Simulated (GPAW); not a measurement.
## Ge K-edge XANES of Rb2GeF6 (Fm-3m)

Aim: the near-edge shape at the Ge K edge of Rb2GeF6 (Fm-3m), and what the core hole does to it.

Method: X-ray absorption from dipole matrix elements to empty bands, plane-wave PAW LDA, in GPAW 26.7.0.

### Step 1. Set-up

The structure is cubic, space group Fm-3m (No. 225). The conventional cell has a = 8.443 Å, b = 8.443 Å, c = 8.443 Å, α = 90.00°, β = 90.00°, γ = 90.00°. Rb has 12 F at 3.00 Å nearest. Ge has 6 F at 1.81 Å nearest. Nearest to F lie 1 Ge at 1.81 Å and 4 Rb at 3.00 Å. Farther neighbours and most contacts between anions are not listed.

As a file:

```cif
data_structure
_symmetry_space_group_name_H-M 'Fm-3m'
_symmetry_Int_Tables_number 225
_cell_length_a 8.4427
_cell_length_b 8.4427
_cell_length_c 8.4427
_cell_angle_alpha 90.000
_cell_angle_beta 90.000
_cell_angle_gamma 90.000
_cell_volume 601.78
loop_
_atom_site_label
_atom_site_type_symbol
_atom_site_symmetry_multiplicity
_atom_site_Wyckoff_symbol
_atom_site_fract_x
_atom_site_fract_y
_atom_site_fract_z
_atom_site_occupancy
Rb1 Rb 8 c 0.25000 0.75000 0.75000 1
Ge1 Ge 4 a 0.00000 0.00000 0.00000 1
F1 F 24 e 0.21455 0.00000 0.00000 1
```

### Step 2. Ground state of the crystal

A plain self-consistent run shows whether there is a gap, which decides the set-up of the core-hole run.

scf.py

```python
import numpy as np
from ase import Atoms
from ase.parallel import parprint, paropen
from gpaw import GPAW, PW, FermiDirac, Mixer, MixerDif, setup_paths
from gpaw.test import gen
setup_paths.insert(0, '.')
gen('Ge', name='nch1s', xcname='LDA', corehole=(1, 0, 0), write_xml=True)
from gpaw.mpi import world
world.barrier()

atoms = Atoms('Rb2GeF6',
    cell=[[0, 4.22133612, 4.22133612],
     [4.22133612, 0, 4.22133612],
     [4.22133612, 4.22133612, 0]],
    scaled_positions=[[0.25, 0.25, 0.25],
     [0.75, 0.75, 0.75],
     [0, 0, 0],
     [0.78544584, 0.21455416, 0.21455416],
     [0.21455416, 0.78544584, 0.78544584],
     [0.21455416, 0.21455416, 0.78544584],
     [0.21455416, 0.78544584, 0.21455416],
     [0.78544584, 0.21455416, 0.78544584],
     [0.78544584, 0.78544584, 0.21455416]],
    pbc=True)
atoms.calc = calc = GPAW(legacy_gpaw=True, mode=PW(500, force_complex_dtype=True), xc='LDA', setups={2: 'nch1s'},
    kpts={'size': (5, 5, 5), 'gamma': True}, occupations=FermiDirac(0.05),
    charge=0, mixer=Mixer(0.1, 5, 50), maxiter=150,
    convergence={'density': 0.0001, 'eigenstates': 1e-6}, txt='scf.txt')
energy = atoms.get_potential_energy() + calc.get_reference_energy()
ef = calc.get_fermi_level()
out = dict(energy=energy, fermi=ef, forces=atoms.get_forces().tolist())
parprint(f'all-electron energy {energy:.4f} eV, Fermi level {ef:.4f} eV')
ev = np.array([[calc.get_eigenvalues(k, s) for k in range(len(calc.get_ibz_k_points()))] for s in range(calc.get_number_of_spins())])
out['homo'], out['lumo'], out['counts'] = ev[ev < ef].max(), ev[ev > ef].min(), sorted(set((ev < ef).sum((0, 2)).tolist()))
out['filled'] = (ev[:, 0] < ef).sum(1).tolist()
import json
with paropen('out.json', 'w') as f:
    json.dump(out, f)
```

Command:

```console
$ OMP_NUM_THREADS=1 mpirun -n 4 gpaw python scf.py
```

Numbers of over 12 decimals in the logs are rounded to 6 here.

Log:

```text
Input parameters:
  convergence: {density: 0.0001,
                eigenstates: 1e-06}
  kpts: {gamma: True,
         size: (5, 5, 5)}
  maxiter: 150
  mixer: {backend: pulay,
          beta: 0.1,
          method: separate,
          nmaxold: 5,
          weight: 50}
  mode: {ecut: 500.0,
         force_complex_dtype: True,
         name: pw}
  occupations: {fixmagmom: False,
                name: fermi-dirac,
                width: 0.05}
  setups: {2: nch1s}

Initialize ...

[... PAW data sets ...]

Reference energy: -235225.083891  # eV

Spin-paired calculation

[... convergence settings ...]
Symmetries present (total): 48
  [... symmetry matrices ...]

125 k-points: 5 x 5 x 5 Monkhorst-Pack grid
10 k-points in the irreducible part of the Brillouin zone
       k-points in crystal coordinates                weights
   0:     0.00000000    0.00000000    0.00000000          1/125
   1:     0.20000000    0.20000000    0.00000000          6/125
   2:     0.20000000    0.20000000    0.20000000          8/125
   3:     0.40000000    0.20000000   -0.20000000         24/125
   4:     0.40000000    0.20000000    0.20000000         12/125
   5:     0.40000000    0.40000000   -0.40000000         24/125
   6:     0.40000000    0.40000000   -0.20000000         12/125
   7:     0.40000000    0.40000000    0.00000000          6/125
   8:     0.40000000    0.40000000    0.20000000         24/125
   9:     0.40000000    0.40000000    0.40000000          8/125

Wave functions: Plane wave expansion
  Cutoff energy: 500.000 eV
  Number of coefficients (min, max): 3792, 3841
  Pulay-stress correction: 0.000000 eV/Ang^3 (de/decut=0.000000)
  Using FFTW library
  Wavefunction extrapolation:
    Improved wavefunction reuse through dual PAW basis

Occupation numbers: Fermi-Dirac:
  width: 0.0500  # eV

Eigensolver
   Davidson(niter=2)

Densities:
  Coarse grid: 32*32*32 grid
  Fine grid: 64*64*64 grid
  Total Charge: 0.000000

Density mixing:
  Method: separate
  Backend: pulay
  Linear mixing parameter: 0.1
  old densities: 5
  Width of damping distribution: 1.1
  Damping of long wavelength oscillations: 50

[... Hamiltonian set-up ...]
Number of atoms: 9
Number of atomic orbitals: 38
Number of bands in calculation: 38
Number of valence electrons: 64
Bands to converge: occupied

... initialized

Initializing position-dependent things.

Density initialized from atomic densities
Creating initial wave functions:
  38 bands from LCAO basis set

                           Rb
                    F

                      F
              F           F

                   F
                    F
              Rb

       Ge

Atomic positions and initial magnetic moments

Positions:
   0 Rb     2.110668    2.110668    2.110668    ( 0.0000,  0.0000,  0.0000)
   1 Rb     6.332004    6.332004    6.332004    ( 0.0000,  0.0000,  0.0000)
   2 Ge     0.000000    0.000000    0.000000    ( 0.0000,  0.0000,  0.0000)
   3 F      1.811410    4.221336    4.221336    ( 0.0000,  0.0000,  0.0000)
   4 F      6.631262    4.221336    4.221336    ( 0.0000,  0.0000,  0.0000)
   5 F      4.221336    4.221336    1.811410    ( 0.0000,  0.0000,  0.0000)
   6 F      4.221336    1.811410    4.221336    ( 0.0000,  0.0000,  0.0000)
   7 F      4.221336    6.631262    4.221336    ( 0.0000,  0.0000,  0.0000)
   8 F      4.221336    4.221336    6.631262    ( 0.0000,  0.0000,  0.0000)

Unit cell:
           periodic     x           y           z      points  spacing
  1. axis:    yes    0.000000    4.221336    4.221336    32     0.1523
  2. axis:    yes    4.221336    0.000000    4.221336    32     0.1523
  3. axis:    yes    4.221336    4.221336    0.000000    32     0.1523

  Lengths:   5.969871   5.969871   5.969871
  Angles:   60.000000  60.000000  60.000000

Effective grid spacing dv^(1/3) = 0.1662

iter:   1   -48.458380
iter:   2   -47.165007   -1.36  -1.18
iter:   3   -45.718180   -0.73  -1.27
iter:   4   -45.782666   -1.61  -1.54
iter:   5   -45.623665   -1.63  -1.84
iter:   6   -45.629326   -3.04  -2.65
iter:   7   -45.620811c  -3.57  -2.51
iter:   8   -45.620824c  -5.19  -3.00
iter:   9   -45.620703c  -5.62  -3.03
iter:  10   -45.620558c  -5.58  -3.10
iter:  11   -45.620507c  -5.86  -3.34
iter:  12   -45.620442c  -5.70  -3.44
iter:  13   -45.620377c  -5.01  -3.60
iter:  14   -45.620377c  -6.16c -4.26c

Converged after 14 iterations.

Dipole moment: (-0.000000, 0.000000, 0.000000) |e|*Ang

Energy contributions relative to reference atoms: (reference = -235225.083891)

Kinetic:        +53.379932
Potential:      -50.365192
External:        +0.000000
XC:             -50.039949
Entropy (-ST):   -0.000000
Local:           +1.404832
SIC:             +0.000000
--------------------------
Free energy:    -45.620377
Extrapolated:   -45.620377

Showing only first 2 kpts
 Kpt  Band  Eigenvalues  Occupancy
  0    30     -1.19685    2.00000
  0    31     -1.19684    2.00000
  0    32      4.92314    0.00000
  0    33      8.44465    0.00000

  1    30     -1.26400    2.00000
  1    31     -1.19985    2.00000
  1    32      5.41548    0.00000
  1    33      8.36730    0.00000

Fermi level: 0.91137

Gap: 6.120 eV
Transition (v -> c):
  (s=0, k=0, n=31, [0.00, 0.00, 0.00]) -> (s=0, k=0, n=32, [0.00, 0.00, 0.00])
No difference between direct/indirect transitions

Forces in eV/Ang:
  0 Rb   -0.00000    0.00000    0.00000
  1 Rb    0.00000    0.00000    0.00000
  2 Ge    0.00000   -0.00000   -0.00000
  3 F    -0.05940    0.00000    0.00000
  4 F     0.05940   -0.00000   -0.00000
  5 F    -0.00000    0.00000   -0.05940
  6 F     0.00000   -0.05940   -0.00000
  7 F    -0.00000    0.05940    0.00000
  8 F     0.00000    0.00000    0.05940
Scalar-relativistic atomic LDA calculation for Ge (Germanium, Z=32)
Core hole in 1s state (1s occupation: 2.0)
600 radial gridpoints.
|------------------------------------------------|
|------------------------------------------------|
[... the atom generator's iteration count ...]

Energy contributions:
-------------------------
Kinetic:    +2131.696277
XC:           -76.507741
Potential:  -4150.554705
-------------------------
Total:      -2095.366170

state      eigenvalue         ekin         rmax
-----------------------------------------------
1s^2.0 :  -401.842866   515.090131        0.031
2s^2.0 :   -50.305902    98.964053        0.176
2p^6.0 :   -44.029760    96.564637        0.141
3s^2.0 :    -6.161413    22.614711        0.543
3p^6.0 :    -4.240727    20.252387        0.543
3d^10.0:    -1.086330    14.971427        0.502
4s^2.0 :    -0.438785     2.517022        1.731
4p^2.0 :    -0.148734     1.354017        2.197
-----------------------------------------------
(units: Bohr and Hartree)

Generating PAW setup
Kinetic energy of the core from tauc = 2147.271331
Cutoffs:
rc(s)=1.900
rc(p)=1.900
rc(d)=1.900
rc(vbar)=1.710
rc(comp)=1.900
rc(nct)=1.900

Kinetic energy of the core states: 2123.954199
Charge: 0.0
Core electrons: 28.0
Valence electrons: 4.0
Pseudo-core charge: 2.362372
Shape function alpha=2.770
Pseudo-electron charge 6.607509
state    eigenvalue         norm
--------------------------------
4s(2) :    -0.438785     1.111852
*s    :     0.561215
4p(2) :    -0.148734     1.010717
*p    :     0.851266
*d    :     0.000000
--------------------------------

Diagonalizing with gridspacing h=0.050

state   all-electron     PAW
-------------------------------
4s:      -0.438785    -0.439067
4p:      -0.148734    -0.148919
*d:                    0.033272
*f:                    0.068661
-------------------------------
all-electron energy -235270.7043 eV, Fermi level 0.9114 eV
```

The job ended after 7.3 s (4 MPI ranks of Intel Xeon 6975P-C (Granite Rapids), shared host; peak memory 0.22 GiB).

The mesh shows a gap of 6.12 eV, so the hole is first treated in a charged cell, without the excited electron.

### Step 3. Spectrum without a core hole, Ge atom 3

This cheap baseline ignores the attraction of the hole: it shows the absorber's empty states as they are in the ground state. The data set with a hole of occupation 0 only carries the core orbital.

The absorber has 6 F at 1.81 Å (octahedral, site symmetry m-3m).

xas.py

```python
import numpy as np
from ase import Atoms
from ase.parallel import parprint, paropen
from gpaw import GPAW, PW, FermiDirac, Mixer, MixerDif, setup_paths
from gpaw.test import gen
setup_paths.insert(0, '.')
gen('Ge', name='nch1s', xcname='LDA', corehole=(1, 0, 0), write_xml=True)
from gpaw.mpi import world
world.barrier()

atoms = Atoms('Rb2GeF6',
    cell=[[0, 4.22133612, 4.22133612],
     [4.22133612, 0, 4.22133612],
     [4.22133612, 4.22133612, 0]],
    scaled_positions=[[0.25, 0.25, 0.25],
     [0.75, 0.75, 0.75],
     [0, 0, 0],
     [0.78544584, 0.21455416, 0.21455416],
     [0.21455416, 0.78544584, 0.78544584],
     [0.21455416, 0.21455416, 0.78544584],
     [0.21455416, 0.78544584, 0.21455416],
     [0.78544584, 0.21455416, 0.78544584],
     [0.78544584, 0.78544584, 0.21455416]],
    pbc=True)
atoms.calc = calc = GPAW(legacy_gpaw=True, mode=PW(500, force_complex_dtype=True), xc='LDA', setups={2: 'nch1s'},
    kpts={'size': (5, 5, 5), 'gamma': True}, occupations=FermiDirac(0.02),
    charge=0, mixer=Mixer(0.1, 5, 50), maxiter=150,
    convergence={'density': 0.0001, 'eigenstates': 1e-6}, txt='scf.txt')
energy = atoms.get_potential_energy() + calc.get_reference_energy()
ef = calc.get_fermi_level()
out = dict(energy=energy, fermi=ef, forces=atoms.get_forces().tolist())
parprint(f'all-electron energy {energy:.4f} eV, Fermi level {ef:.4f} eV')
ev = np.array([[calc.get_eigenvalues(k, s) for k in range(len(calc.get_ibz_k_points()))] for s in range(calc.get_number_of_spins())])
out['homo'], out['lumo'], out['counts'] = ev[ev < ef].max(), ev[ev > ef].min(), sorted(set((ev < ef).sum((0, 2)).tolist()))
out['filled'] = (ev[:, 0] < ef).sum(1).tolist()

from ase.units import Ha
from gpaw.xas import dipole_matrix_elements
nb = int(calc.get_number_of_electrons() / 2) + 92
top, nb = nb, nb + 8 + nb // 12
nscf = calc.fixed_density(kpts={'size': (4, 4, 4), 'gamma': True}, nbands=nb,
    convergence={'bands': top, 'eigenstates': 5e-3}, maxiter=60, txt='nscf.txt')
cell = atoms.cell.array
ops = [cell.T @ U.T @ np.linalg.inv(cell.T) for U in nscf.wfs.kd.symmetry.op_scc]
filled = [32]  # bands filled in the ground state, by spin
E = np.arange(-25, 34, 0.1)
fwhm = np.interp(E, [4, 25], [1.96, 3.5])
Y, X, zero, highest = 0, 0, 1e9, 1e9
for spin in range(nscf.get_number_of_spins()):
    wfs = nscf.wfs
    mine = wfs.bd.get_slice()  # this rank's bands
    A = dipole_matrix_elements(wfs.setups[2])
    eps = np.zeros((wfs.kd.nibzkpts, nb))
    d = np.zeros((3, A.shape[1], wfs.kd.nibzkpts, nb), complex)
    for kpt in wfs.kpt_u:
        if kpt.s == spin and 2 in kpt.P_ani:
            eps[kpt.k, mine] = kpt.eps_n * Ha
            d[:, :, kpt.k, mine] = (kpt.weight * wfs.nspins / 2) ** 0.5 * np.inner(A, kpt.P_ani[2])
    world.sum(eps)
    world.sum(d)
    T = np.einsum('amkn,bmkn->abkn', d, d.conj()).real
    T = sum(np.einsum('ai,ijkn,bj->abkn', R, T, R) for R in ops) / len(ops)
    empty = np.ones_like(eps, bool) & (np.arange(nb) >= filled[spin])
    zero, highest = min(zero, eps[empty].min()), min(highest, eps[:, top - 1].min())
    lines = [(eps, T, empty)] if spin == 0 else lines + [(eps, T, empty)]
for eps, T, empty in lines:
    f = np.einsum('aakn->akn', T).reshape(3, -1)
    x = eps.ravel() - zero
    w = np.interp(x, E, fwhm) / 2.35482
    g = np.exp(-0.5 * ((E[:, None] - x) / w) ** 2) / (w * (2 * np.pi) ** 0.5)
    Y = Y + (f * empty.ravel()) @ g.T
    X = X + (f * ~empty.ravel()) @ g.T
out.update(E=E.round(2).tolist(), xas=Y.tolist(), xes=X.tolist(), zero=zero, valid=highest - zero, nk=len(eps), nb=nb)
for i in range(0, len(E), 10):
    parprint(f'{E[i]:7.2f}', *(f'{v:10.3e}' for v in Y[:, i]))
import json
with paropen('out.json', 'w') as f:
    json.dump(out, f)
```

Command:

```console
$ OMP_NUM_THREADS=1 mpirun -n 4 gpaw python xas.py
```

Log:

```text
Input parameters:
  convergence: {density: 0.0001,
                eigenstates: 1e-06}
  kpts: {gamma: True,
         size: (5, 5, 5)}
  maxiter: 150
  mixer: {backend: pulay,
          beta: 0.1,
          method: separate,
          nmaxold: 5,
          weight: 50}
  mode: {ecut: 500.0,
         force_complex_dtype: True,
         name: pw}
  occupations: {fixmagmom: False,
                name: fermi-dirac,
[...]
*p    :     0.851266
*d    :     0.000000
--------------------------------

Diagonalizing with gridspacing h=0.050

state   all-electron     PAW
-------------------------------
4s:      -0.438785    -0.439067
4p:      -0.148734    -0.148919
*d:                    0.033272
*f:                    0.068661
-------------------------------
all-electron energy -235270.7043 eV, Fermi level 0.9114 eV
[...]
32.00  9.719e-08  9.719e-08  9.719e-08
  33.00  8.723e-08  8.723e-08  8.723e-08
[key lines of the parts left out:]
Converged after 14 iterations.
Dipole moment: (0.000000, 0.000000, 0.000000) |e|*Ang
Free energy:    -45.620377
Fermi level: 0.91137
```

The job ended after 14 s (4 MPI ranks; peak memory 0.3 GiB; 55 s of CPU time).

The Ge K spectrum, Ge atom 3, no core hole (energy from the lowest empty level; intensity scaled to a mean of 1 over the first 20 eV):

| E (eV) | intensity |
| --- | --- |
| -2.00 | 0.00 |
| -1.25 | 0.00 |
| -0.50 | 0.00 |
| 0.25 | 0.00 |
| 1.00 | 0.01 |
| 1.75 | 0.03 |
| 2.50 | 0.11 |
| 3.25 | 0.31 |
| 4.00 | 0.57 |
| 4.75 | 0.83 |
| 5.50 | 1.08 |
| 6.25 | 1.56 |
| 7.00 | 2.63 |
| 7.75 | 3.85 |
| 8.50 | 3.95 |
| 9.25 | 2.79 |
| 10.00 | 1.52 |
| 10.75 | 0.82 |
| 11.50 | 0.55 |
| 12.25 | 0.49 |
| 13.00 | 0.53 |
| 13.75 | 0.57 |
| 14.50 | 0.57 |
| 15.25 | 0.56 |
| 16.00 | 0.58 |
| 16.75 | 0.60 |
| 17.50 | 0.58 |
| 18.25 | 0.52 |
| 19.00 | 0.47 |
| 19.75 | 0.45 |
| 20.50 | 0.48 |
| 21.25 | 0.55 |
| 22.00 | 0.60 |
| 22.75 | 0.62 |
| 23.50 | 0.59 |
| 24.25 | 0.55 |
| 25.00 | 0.52 |
| 25.75 | 0.53 |
| 26.50 | 0.54 |
| 27.25 | 0.55 |
| 28.00 | 0.55 |
| 28.75 | 0.55 |
| 29.50 | 0.55 |
| 30.25 | 0.55 |
| 31.00 | 0.54 |
| 31.75 | 0.51 |

Main maxima below 30 eV (height): 8.2 eV (4.11), 16.8 eV (0.60) and 22.6 eV (0.62). A K edge sees empty p states on the absorber.

The same matrix elements for filled bands give the Ge K emission of Ge atom 3 (ground-state approximation; energy from the lowest empty level, largest value 1):

| E (eV) | emission |
| --- | --- |
| -24.00 | 0.01 |
| -23.25 | 0.00 |
| -22.50 | 0.00 |
| -21.75 | 0.00 |
| -21.00 | 0.00 |
| -20.25 | 0.00 |
| -19.50 | 0.00 |
| -18.75 | 0.00 |
| -18.00 | 0.00 |
| -17.25 | 0.00 |
| -16.50 | 0.00 |
| -15.75 | 0.00 |
| -15.00 | 0.00 |
| -14.25 | 0.00 |
| -13.50 | 0.00 |
| -12.75 | 0.01 |
| -12.00 | 0.02 |
| -11.25 | 0.09 |
| -10.50 | 0.42 |
| -9.75 | 0.91 |
| -9.00 | 0.90 |
| -8.25 | 0.40 |
| -7.50 | 0.10 |
| -6.75 | 0.04 |
| -6.00 | 0.02 |
| -5.25 | 0.01 |
| -4.50 | 0.00 |
| -3.75 | 0.00 |
| -3.00 | 0.00 |
| -2.25 | 0.00 |
| -1.50 | 0.00 |
| -0.75 | 0.00 |
| 0.00 | 0.00 |
| 0.75 | 0.00 |
| 1.50 | 0.00 |
| 2.25 | 0.00 |
| 3.00 | 0.00 |

Emission maxima: -9.4 eV (1.00).

### Step 4. Cell without a hole, the energy reference

The photon energy needs a difference of total energies, so the cell and mesh of the coming hole run are first run without a hole.

scf.py, as its differences from that of step 2:

```diff
@@ -25,3 +25,3 @@
 atoms.calc = calc = GPAW(legacy_gpaw=True, mode=PW(500, force_complex_dtype=True), xc='LDA', setups={2: 'nch1s'},
-    kpts={'size': (5, 5, 5), 'gamma': True}, occupations=FermiDirac(0.05),
+    kpts={'size': (4, 4, 4), 'gamma': True}, occupations=FermiDirac(0.02),
     charge=0, mixer=Mixer(0.1, 5, 50), maxiter=150,
```

Command:

```console
$ OMP_NUM_THREADS=1 mpirun -n 4 gpaw python scf.py
```

Log:

```text
Input parameters:
  convergence: {density: 0.0001,
                eigenstates: 1e-06}
  kpts: {gamma: True,
         size: (4, 4, 4)}
  maxiter: 150
  mixer: {backend: pulay,
          beta: 0.1,
          method: separate,
          nmaxold: 5,
          weight: 50}
  mode: {ecut: 500.0,
         force_complex_dtype: True,
         name: pw}
  occupations: {fixmagmom: False,
                name: fermi-dirac,
[...]
4s(2) :    -0.438785     1.111852
*s    :     0.561215
4p(2) :    -0.148734     1.010717
*p    :     0.851266
*d    :     0.000000
--------------------------------

Diagonalizing with gridspacing h=0.050

state   all-electron     PAW
-------------------------------
4s:      -0.438785    -0.439067
4p:      -0.148734    -0.148919
*d:                    0.033272
*f:                    0.068661
-------------------------------
all-electron energy -235270.7109 eV, Fermi level 0.9114 eV
[key lines of the parts left out:]
Converged after 14 iterations.
Dipole moment: (-0.000000, 0.000000, 0.000000) |e|*Ang
Free energy:    -45.627000
Fermi level: 0.91137
```

Run time: 6.6 s. Hardware: 4 MPI ranks; peak memory 0.24 GiB; 25 s of CPU time.

Reference energy: -235270.711 eV with the cores included.

[end of part 1 of 2]

[Banner, clock and machine lines of the logs are left out without a mark of their own.]

[Logs are printed without paths, hosts, clocks, repeated set-up lines and the standing remarks that a program may print on its own settings, such as how far it seeks lower states.]

[Hosts, paths, dates, database ids (printed as entryN), source tags and the programs' standing remarks are cut or masked in the printed files.]

[Lists of maxima count a maximum above −3 eV only where it reaches 4 % of the highest in the window and stands out from its surroundings by 2 % of it (1.5 % where it reaches 55 %); shoulders and weaker maxima are passed over, and of the rest the first, up to two pre-edge ones and the few strongest are named.]
